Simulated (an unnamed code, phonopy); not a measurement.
# KBr: B_T against temperature, fitted and tested on a withheld row

System: KBr, 1 K and 1 Br in the cell, space group Fm-3m. Cell as run: a = 4.505, b = 4.505, c = 4.505 Å, angles 60.0, 60.0, 60.0°, 2 atoms. From the study “How KBr (Fm-3m) expands on warming”.

Method: DFT LDA, scalar-relativistic, plane waves, PAW (unnamed code).

Phonopy-qha, vinet fit of F(V) at each temperature.

Computed values, one withheld:

```
temperature (K)  B_T (GPa)
             75      19.35
            100      19.09
            125      18.82
            150      18.54
            175      18.25
            200      17.96
            225      17.66
            250      17.36
            275      17.06
            300      16.75
            325      16.43
            350      16.11
            375      15.79
            400      15.46
            425      15.13
            450      14.79
            475          ?
```

What B_T should the row at temperature = 475 K hold? Fit a suitable law to the other rows.

**Law.** Once most modes are excited, both the growth of the volume and the vibrations' own part of the curvature go almost in proportion to T, so B_T is close to a straight line. Only rows from 300 K up are used. In symbols, B_T = c0 + c1 τ, τ = T/100 K, with B_T in GPa.

**Fit.** Least squares on 7 rows: the means are 3.75 for τ and 15.78 for the value; the sums about the means are Sxx = 1.75 and Sxy = -2.2825. So c1 = Sxy/Sxx = -1.3043 and c0 = 15.78 − c1 × 3.75 = 20.6711.

```
temperature (K)     τ  computed     fit  computed − fit
            300     3     16.75  16.758          -0.008
            325  3.25     16.43  16.432          -0.002
            350   3.5     16.11  16.106           0.004
            375  3.75     15.79  15.780           0.010
            400     4     15.46  15.454           0.006
            425  4.25     15.13  15.128           0.002
            450   4.5     14.79  14.802          -0.012
```

The modulus falls by 1.3 GPa for each 100 K, 7.8 % of its value at 300 K.

**Prediction.** At temperature = 475 K, τ = 4.75, so the law predicts 14.476 GPa. The computed value is 14.45 GPa, 0.026 below the prediction (0.2 % of it). The row lies beyond the fitted rows, so this is an extrapolation. The miss is 3.5 times the rms residual of the fit, 0.007.

Wall times in the study that this comes from, which may hold more runs than are used here (unnamed code, LDA, KBr, 2 atoms), all on 4 threads of Arm Neoverse V1, shared host:

| run | k-mesh | cutoff | q-mesh | runs | wall time |
| --- | --- | --- | --- | --- | --- |
| SCF | 6×6×6 | 420 eV | – | 1 | 0.92 s |
| cell relaxation | 6×6×6 | 420 eV | – | 2 | 1.2 to 2.2 s each |
| cell relaxation | 8×8×8 | 420 eV | – | 1 | 1.8 s |
| DFPT phonons and thermal expansion | 8×8×8 | 487.2 eV | 1×1×1 | 1 | 50 s |
| DFPT phonons and thermal expansion | 8×8×8 | 487.2 eV | 4×4×4 | 1 | 12 min |

[Logs are printed without paths, hosts, clocks, repeated set-up lines and the standing remarks that a program may print on its own settings, such as how far it seeks lower states.]

[Hosts, paths, dates, database ids (printed as entryN), source tags and the programs' standing remarks are cut or masked in the printed files.]

[A step with changed settings may run another functional than the one named; its input shows which.]

[Pressures of single members of a volume series are the stress at the run's cutoff; with an incomplete basis they can lie off −dE/dV of the same runs, and they are not shown converged.]
